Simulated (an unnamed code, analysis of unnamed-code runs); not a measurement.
# Spin states of V_Ga in Ga2O3 (R-3c)

Aim: which arrangement of moments on the neighbours of V_Ga in Ga2O3 (R-3c) lies lowest at charge 0? Model: a cell of 80 host atoms with 1 Ga taken out, one relaxed structure.

Program: the unnamed code. Level of theory: plane-wave PAW DFT, PBE; single point of a defect supercell from a chosen pattern of moments, total moment held; PAW set soft_1. Results are calculated unless marked as measured.

### Step 1. Set-up

The cell holds 79 atoms: 31 Ga and 48 O. Cell: a = 10.798 Å, b = 10.798 Å, c = 10.798 Å, α = 55.9°, β = 55.9°, γ = 55.9°. It derives from Ga2O3 (space group R-3c). Nearest the centre at fractional (0.572, 0.572, 0.572): O35 at 2.13 Å, O66 at 2.14 Å, O57 at 2.14 Å, O68 at 2.23 Å, O39 at 2.24 Å, O60 at 2.24 Å, Ga73 at 2.70 Å, Ga21 at 2.89 Å.

The cell's shortest repeat is 10.1 Å.

### Step 2. The first start

Dangling bonds can carry their moments parallel or opposed, and an SCF tends to stay where it starts, so several patterns are tried without symmetry.

Starting moments of +1, −1 or 0 μB sit on O35, O66, O57 and O68; their sum is held.

signs.q0_M3.pbe.0/input.yaml reads:

```yaml
crystal:
  lattice:
    - [5.05795089, 2.92020934, 9.08261601]
    - [-5.05795089, 2.92020934, 9.08261601]
    - [0.0, -5.84041858, 9.08261604]
  atoms:
    - { symbol: Ga, position: [0.4288825819, 0.42759020278, 0.42864849875] }
    - { symbol: Ga, position: [0.32209367513, 0.32078653252, 0.32187487421] }
[... 2 atom lines left out ...]
    - { symbol: O, position: [0.37461020743, 0.22134579223, 0.0286943727] }
    - { symbol: O, position: [0.22265896638, 0.02760325274, 0.37439484008] }
    - { symbol: O, position: [0.02889515428, 0.3733023909, 0.22244626817] }
[... 3 atom lines left out ...]
    - { symbol: Ga, position: [0.43128797911, 0.43586400886, 0.9183914541] }
    - { symbol: Ga, position: [0.32194280884, 0.32049489399, 0.82092996765] }
[... 7 atom lines left out ...]
    - { symbol: O, position: [0.27839463014, 0.47500113476, 0.62462227598] }
    - { symbol: Ga, position: [0.43723260195, 0.91725812597, 0.43112208821] }
    - { symbol: Ga, position: [0.32181056642, 0.81986764486, 0.32173179258] }
[... 6 atom lines left out ...]
    - { symbol: O, position: [0.47630165018, 0.62355681776, 0.27820146741] }
[... 2 atom lines left out ...]
    - { symbol: Ga, position: [0.31820187101, 0.8268906359, 0.8233724767] }
[... 1 atom line left out ...]
    - { symbol: Ga, position: [0.17676503906, 0.67630692402, 0.68162580496] }
    - { symbol: O, position: [0.35761758841, 0.7427183805, 0.52160473438], spin: 1.0 }
    - { symbol: O, position: [0.22333938098, 0.52693289622, 0.8762271518] }
[... 2 atom lines left out ...]
    - { symbol: O, position: [0.46668637409, 0.63198755553, 0.7872745386] }
    - { symbol: O, position: [0.27840921608, 0.97402937153, 0.62334346286] }
    - { symbol: Ga, position: [0.91856738324, 0.43001313866, 0.43698593066] }
    - { symbol: Ga, position: [0.82116218099, 0.32060232005, 0.32157024471] }
[... 5 atom lines left out ...]
    - { symbol: O, position: [0.62484878435, 0.27709432814, 0.47608774129] }
[... 3 atom lines left out ...]
    - { symbol: Ga, position: [0.8235642076, 0.31690881627, 0.82796719407] }
[... 1 atom line left out ...]
    - { symbol: Ga, position: [0.68182290978, 0.17548287021, 0.6774067141] }
    - { symbol: O, position: [0.87644329653, 0.22204711695, 0.52802748883] }
[... 1 atom line left out ...]
    - { symbol: O, position: [0.52177307984, 0.35636649224, 0.74377684019], spin: 0.0 }
    - { symbol: O, position: [0.62354253642, 0.27711561852, 0.97512398404] }
[... 1 atom line left out ...]
    - { symbol: O, position: [0.7874381327, 0.46538734752, 0.63310191032] }
[... 1 atom line left out ...]
    - { symbol: Ga, position: [0.82818936851, 0.822296626, 0.31795934796] }
[... 1 atom line left out ...]
    - { symbol: Ga, position: [0.67760703291, 0.68052055859, 0.17658547858] }
[... 1 atom line left out ...]
    - { symbol: O, position: [0.7440277941, 0.52043749133, 0.35743104978], spin: 0.0 }
    - { symbol: O, position: [0.5282368322, 0.87512644747, 0.22315342752] }
    - { symbol: O, position: [0.63333562959, 0.78604744109, 0.46649002573], spin: 0.0 }
    - { symbol: O, position: [0.97530681388, 0.62225516798, 0.2781915217] }
[... 3 atom lines left out ...]
    - { symbol: Ga, position: [0.67163415738, 0.670311735, 0.67131580029] }
    - { symbol: O, position: [0.8745658453, 0.72175717563, 0.52786187795] }
    - { symbol: O, position: [0.72303601656, 0.52681117562, 0.87430515759] }
    - { symbol: O, position: [0.5281050197, 0.87323493171, 0.72284503699] }
[... 2 atom lines left out ...]
    - { symbol: O, position: [0.77737280119, 0.97276706022, 0.62628467319] }
  host:
    repeats: [2, 2, 2]
    atoms:
      - { symbol: Ga, position: [0.85584135, 0.85584135, 0.85584135] }
      - { symbol: Ga, position: [0.64415865, 0.64415865, 0.64415865] }
      # ... 8 more atoms of the perfect host
  symmetry: { detect: false }
basis:
  ecutwfc: 420
  xc_grid: 2
hamiltonian:
  xc: pbe
  pseudopotentials: { kind: paw, paw: { folder: soft_1 } }
kpoints:
  mp_grid: { grid: [1, 1, 1] }
magnetization:
  spin_polarized: true
  initial_magnetization: 1
  spin_locking: { lock_magnetization: hard }
scf:
  occupations: { method: fermi_dirac, width: 0.01 }
  max_iter: 80
  lower_state_search: "off"
output:
  forces: true
```

Started as:

```bash
$ dft run input.yaml --threads 4 --pin off --max-ram 11304MiB --backend cpu --events-out ev --progress --plain --runs-dir out
```

Numbers of over 12 decimals in the logs are rounded to 6 here.

The program printed:

```text
[... repeated set-up lines and file paths are left out, and long positions are rounded to six places ...]
Engine: dft, aarch64-unknown-linux-gnu
Pseudopotentials: kind: paw
Pseudopotential: Ga, paw, valence charge 13, recommended cutoff 420 eV (normal), soft_1/Ga.paw
Pseudopotential: O, paw, valence charge 6, recommended cutoff 420 eV (normal), soft_1/O.paw
Functional definition: PBE
  parameter kappa = 0.804
  parameter beta = 0.066725
  exchange = pbe_x(kappa = kappa, mu = beta*pi^2/3)
  correlation = pbe_c(beta = beta)
Crystal: 79 atoms, lattice volume = 804.916 Å³
Basis set: ecut = 420 eV, 15679 PW (Γ), exchange–correlation on 150×150×150 points (8 copies of the dense FFT grid, shifted against one another)
Bands: 425, of which v1, the nominal top of the filled ones, is band 346 counted from 1 (345 counted from 0)
Symmetry: 1 space group operations
k-points: 1
Non-local potential: Ga, projectors of the file, l = 0: 2, l = 1: 2, l = 2: 3, l = 3: 1
Non-local potential: O, projectors of the file, l = 0: 2, l = 1: 2, l = 2: 1
PAW form: soft (Blöchl's): semilocal exchange-correlation on the pseudo side does not see the compensation charge
PAW one-centre angular grid: Ga, 590 points (default); XC on 64 Gauss nodes
PAW one-centre angular grid: O, 110 points (default); XC on 64 Gauss nodes
Initial density: superposition of atomic densities (chi_scale 0.1, normalization cell, long waves kept (reshape's long-wave potential 0.29 eV rms))
Starting moments: Σ|m| = 1 μB on 1 of 79 sites
Initial wavefunctions: pseudopotential atomic-orbital guess
Functional: x = pbe(κ = 0.804, μ = 0.219515), c = pbe(β = 0.066725)
SCF iter   1: F=—  HF=-144544.994781 eV  |F-HF|=—  |Δ(HF+E_count)|=         —  Δρ=6.32e-2 (↑6.24e-2 ↓6.32e-2)  dr2=6.38e1  dr2_m=2.84e-1  M=1.000 μB ∫|m|=1.116 μB  β_m=0.30  ethr=3.10e-3  ⟨swp⟩=5.0  Hψ=2688  notcnv=0  defer=52
preconditioner: auto → Resta (q_TF=auto, 2.660 Å⁻¹)  ε∞=4.4  [insulator: Δε(μ)=0.204 eV  Ē_g=18.737 eV  σ=0.010 eV  W_gap=1.00  n_scr=276 (ndim 8)  ℏωp=34.4 eV  f_vac=0.007  D(μ)=0.01/eV (n_scr^D=0)  ε∞_Penn≈4.4]
spin=Collinear: Resta preconditioning applied to the charge; magnetization (m = ρ↑ − ρ↓) channel mixes plain (no charge-response kernel on spin).
SCF iter   2: F=—  HF=-144534.791659 eV  |F-HF|=—  |Δ(HF+E_count)|=    1.02e1  Δρ=4.39e-2 (↑4.31e-2 ↓4.39e-2)  dr2=3.37e1  dr2_m=2.23e-1  M=1.000 μB ∫|m|=1.386 μB  β_m=0.47  ethr=3.10e-3  ⟨swp⟩=3.0  Hψ=1644  notcnv=0  defer=146
SCF iter   3: F=—  HF=-144530.286232 eV  |F-HF|=—  |Δ(HF+E_count)|=    4.51e0  Δρ=3.17e-2 (↑2.77e-2 ↓3.17e-2)  dr2=2.06e1  dr2_m=2.05e-1  M=1.000 μB ∫|m|=1.150 μB  β_m=0.58  ethr=3.10e-3  ⟨swp⟩=2.5  Hψ=1317  notcnv=0  defer=146
SCF iter   4: F=—  HF=-144526.196577 eV  |F-HF|=—  |Δ(HF+E_count)|=    4.09e0  Δρ=1.51e-2 (↑1.11e-2 ↓1.51e-2)  dr2=6.00e0  dr2_m=1.13e-1  M=1.000 μB ∫|m|=1.914 μB  β_m=0.53  ethr=2.97e-3  ⟨swp⟩=2.0  Hψ=1590  notcnv=0  defer=144
SCF iter   5: F=—  HF=-144525.858643 eV  |F-HF|=—  |Δ(HF+E_count)|=   3.38e-1  Δρ=1.05e-2 (↑5.46e-3 ↓1.05e-2)  dr2=1.70e0  dr2_m=1.84e-1  M=1.000 μB ∫|m|=1.971 μB  β_m=0.56  ethr=8.68e-4  ⟨swp⟩=2.5  Hψ=1375  notcnv=0  defer=144
SCF iter   6: F=—  HF=-144525.970372 eV  |F-HF|=—  |Δ(HF+E_count)|=   1.12e-1  Δρ=1.20e-2 (↑1.20e-2 ↓5.92e-3)  dr2=2.70e0  dr2_m=1.92e-1  M=1.000 μB ∫|m|=1.987 μB  β_m=0.54  ethr=2.45e-4  ⟨swp⟩=2.0  Hψ=912  notcnv=0  defer=144
SCF iter   7: F=—  HF=-144526.027469 eV  |F-HF|=—  |Δ(HF+E_count)|=   5.71e-2  Δρ=8.13e-3 (↑8.13e-3 ↓5.59e-3)  dr2=1.07e0  dr2_m=1.77e-1  M=1.000 μB ∫|m|=2.584 μB  β_m=0.61  ethr=2.45e-4  ⟨swp⟩=2.5  Hψ=876  notcnv=0  defer=138
SCF iter   8: F=—  HF=-144526.119439 eV  |F-HF|=—  |Δ(HF+E_count)|=   9.20e-2  Δρ=8.90e-3 (↑8.90e-3 ↓5.37e-3)  dr2=1.48e0  dr2_m=1.54e-1  M=1.000 μB ∫|m|=2.830 μB  β_m=0.65  ethr=1.55e-4  ⟨swp⟩=3.5  Hψ=768  notcnv=0  defer=138
[...]
SCF iter  28: F=—  HF=-144526.112573 eV  |F-HF|=—  |Δ(HF+E_count)|=   4.31e-7  Δρ=2.03e-5 (↑2.03e-5 ↓7.73e-6)  dr2=7.19e-6  dr2_m=7.55e-7  M=1.000 μB ∫|m|=2.919 μB  β_m=0.47  ethr=4.56e-9  ⟨swp⟩=1.0  Hψ=712  notcnv=0  defer=138
SCF iter  29: F=—  HF=-144526.112573 eV  |F-HF|=—  |Δ(HF+E_count)|=   1.68e-7  Δρ=2.11e-5 (↑2.11e-5 ↓3.46e-6)  dr2=6.57e-6  dr2_m=7.98e-7  M=1.000 μB ∫|m|=2.919 μB  β_m=0.43  ethr=1.04e-9  ⟨swp⟩=2.0  Hψ=794  notcnv=0  defer=138
SCF iter  30: F=—  HF=-144526.112573 eV  |F-HF|=—  |Δ(HF+E_count)|=   2.14e-8  Δρ=1.14e-5 (↑1.14e-5 ↓5.48e-6)  dr2=1.89e-6  dr2_m=3.02e-7  M=1.000 μB ∫|m|=2.919 μB  β_m=0.40  ethr=9.51e-10  ⟨swp⟩=1.0  Hψ=712  notcnv=0  defer=138
SCF iter  31: F=—  HF=-144526.112573 eV  |F-HF|=—  |Δ(HF+E_count)|=   2.31e-8  Δρ=1.10e-5 (↑1.10e-5 ↓3.63e-6)  dr2=1.70e-6  dr2_m=2.34e-7  M=1.000 μB ∫|m|=2.919 μB  β_m=0.39  ethr=2.73e-10  ⟨swp⟩=1.5  Hψ=757  notcnv=0  defer=138
SCF iter  32: F=—  HF=-144526.112573 eV  |F-HF|=—  |Δ(HF+E_count)|=   2.53e-8  Δρ=1.17e-5 (↑1.17e-5 ↓1.42e-6)  dr2=1.57e-6  dr2_m=2.68e-7  M=1.000 μB ∫|m|=2.919 μB  β_m=0.46  ethr=2.47e-10  ⟨swp⟩=1.0  Hψ=712  notcnv=0  defer=138
SCF iter  33: F=—  HF=-144526.112573 eV  |F-HF|=—  |Δ(HF+E_count)|=   2.94e-8  Δρ=7.95e-6 (↑7.95e-6 ↓2.37e-6)  dr2=9.07e-7  dr2_m=1.28e-7  M=1.000 μB ∫|m|=2.919 μB  β_m=0.47  ethr=2.28e-10  ⟨swp⟩=1.0  Hψ=712  notcnv=0  defer=138
SCF iter  34: F=—  HF=-144526.112573 eV  |F-HF|=—  |Δ(HF+E_count)|=   2.55e-8  Δρ=3.77e-6 (↑3.77e-6 ↓5.87e-7)  dr2=1.68e-7  dr2_m=2.42e-8  M=1.000 μB ∫|m|=2.919 μB  β_m=0.43  ethr=1.31e-10  ⟨swp⟩=1.0  Hψ=712  notcnv=0  defer=138
SCF iter  35: F=-144526.112573 eV  HF=-144526.112573 eV  |F-HF|=5.09e-8  |Δ(HF+E_count)|=   1.66e-9  Δρ=1.74e-6 (↑1.74e-6 ↓7.18e-7)  dr2=6.23e-8  dr2_m=6.70e-9  M=1.000 μB ∫|m|=2.919 μB  ethr=1.45e-11  ⟨swp⟩=2.0  Hψ=1550  notcnv=0
SCF 1 converged in 35 iterations: F = -144526.112573 eV  dr2 = 6.23e-8
[...]
SCF converged after 35 iterations
Stability checked in part: among states of this total moment the steps that led to this state did not find it unstable. No probe was made; neither looks for a lower state of another moment (fixed_total_moment; see scf.lower_state_search)
Magnetization: 1.0000 μB (346.0000 up, 345.0000 down)
Absolute magnetization: 2.9264 μB (∫|ρ↑−ρ↓|, with the PAW one-centre terms)
Spin contamination: 0.8592 ħ² per cell (⟨S²⟩ above its minimum at these occupations)
Per-site moments (μB) at R_I (Å): [(5.657332844000364e-5, 0.804459), (-0.000152744, 0.803940), (4.7050318741872806e-5, 0.800144), [... 76 left out ...]
Free energy (F): -144526.112573 eV
Harris-Foulkes:  -144526.112573 eV  (|F-HF|=5.09e-8)
Internal energy: -144526.095530 eV  (E = F + TS)
E sigma→0 (E₀):  -144526.104052 eV
Entropy (-TS):   -0.017043 eV (-0.216 meV/atom)
Fermi energy:    8.306372 (↑ 8.306372, ↓ 8.396848) eV
--- Per-component energies (eV) ---
  E_band       = -548.267039
  E_kinetic    = 11564.837384
  E_local      = -53218.929040  (includes V_loc(G=0)·N_el)
  E_nonlocal   = -159.967327
  E_hartree    = 31295.631411
  E_xc         = -5341.056789
  E_vxc        = -6058.853530  (∫ρ·V_xc dr)
  E_paw        = -69876.056469  (= ΣΔE_a)
  E_vpaw       = -15266.650090  (= ΣTr[D̂ρ^β])
  E_aug_tail   = 0.030329  (compensation charges beyond the density's cutoff)
  E_ewald      = -58790.585030
  E_smearing   = -0.017043  (= −TS)
  E_closure    = 0.000000  (closes the sum)
  Σ components = -144526.112573   (vs F -144526.112573, Δ=0.00e0)
--- Forces (eV/Å), atoms counted from 1 ---
  atom   1  Ga     0.00120376    -0.00001078    -0.02450382
  atom   2  Ga    -0.00109128    -0.00138815     0.02759461
  [... 8 atoms left out ...]
  atom  11  Ga     0.00451177     0.02018023    -0.03957887
  [... 9 atoms left out ...]
  atom  21  Ga     0.01524291    -0.01249952    -0.04193742
  [... 13 atoms left out ...]
  atom  35  O      0.02046425     0.05510980    -0.08541835
  [... 3 atoms left out ...]
  atom  39  O      0.07307113     0.00209030     0.09518711
  [... 1 atom left out ...]
  atom  41  Ga    -0.01652877    -0.00743072    -0.04044235
  [... 15 atoms left out ...]
  atom  57  O     -0.05655134    -0.01070043    -0.08647877
  [... 2 atoms left out ...]
  atom  60  O     -0.03723203     0.06377162     0.09470170
  [... 5 atoms left out ...]
  atom  66  O      0.03633458    -0.04297951    -0.08681429
  [... 1 atom left out ...]
  atom  68  O     -0.03611746    -0.05939172     0.09697366
  [... 4 atoms left out ...]
  atom  73  Ga    -0.00045388    -0.00265725     0.22745614
  [... 6 atoms left out ...]
  max |Σ_I F_I| component: 4.57e-5 eV/Å
```

Elapsed: 57 s, on 4 threads of Arm Neoverse V1, shared host; peak memory 2 GiB; 3.7 min of CPU time.

Reading the cycles: dr2 is the Hartree energy of the density residual (eV), the measure of convergence; HF is the Harris–Foulkes estimate of the energy, which meets the free energy F at convergence.

The largest force, 0.23 eV/Å, shows that the atoms would still move at this level, mesh and basis.

### Step 3. All starts

The runs differ in the starting moments and the total held.

```tsv
functional	start	total (μB)	E = F + TS over the lowest (eV)	O35	O66	O57	O68	∫|m| (μB)
PBE	1 0 0 0	1	0.098	0.38	0.38	0.38	-0.16	2.93
PBE	1 -1 1 0	1	0.093	0.40	-0.39	0.38	-0.12	2.90
PBE	0 1 1 -1	1	0.093	-0.39	0.38	0.40	0.12	2.90
PBE	0 0 1 0	1	0.098	0.38	0.38	0.38	-0.16	2.93
PBE	1 1 1 0	3	0.000	0.40	0.40	0.40	0.16	3.32
PBE	1 0 1 1	3	0.000	0.40	0.40	0.40	0.16	3.32
```

### Step 4. Outcome

```
lowest total moment (PBE) : 3 μB
next total moment (PBE)   : 1 μB, 0.093 eV higher
```

What this shows: Under PBE the 6 starts end in 3 distinct energies; a total of 3 μB lies lowest, 0.093 eV under 1 μB. In the lowest state the spheres of these neighbours hold 1.36 of the 3 μB, so most of the spin lies outside them or farther off. All runs stand on the structure relaxed at a total moment of 3 μB, which favours that state; relaxing each could change the order of states within some tenths of an eV. The smearing term reaches 17 meV, since levels at the Fermi energy are partly filled, so differences of that size aren't settled. What this leaves open: sampling at the zone centre alone can move energies of charged and open-shell states by tenths of an eV or more in cells of this size; PBE makes the gap too small and tends to spread out bound carriers; force components of up to 0.23 eV/Å remain in a run at the final settings.

[Logs are printed without paths, hosts, clocks, repeated set-up lines and the standing remarks that a program may print on its own settings, such as how far it seeks lower states.]

[Hosts, paths, dates, database ids (printed as entryN), source tags and the programs' standing remarks are cut or masked in the printed files.]

[For some hosts the program warned that the k-mesh of the response run may be too coarse for force constants and the static dielectric constant; such warnings are not shown here.]
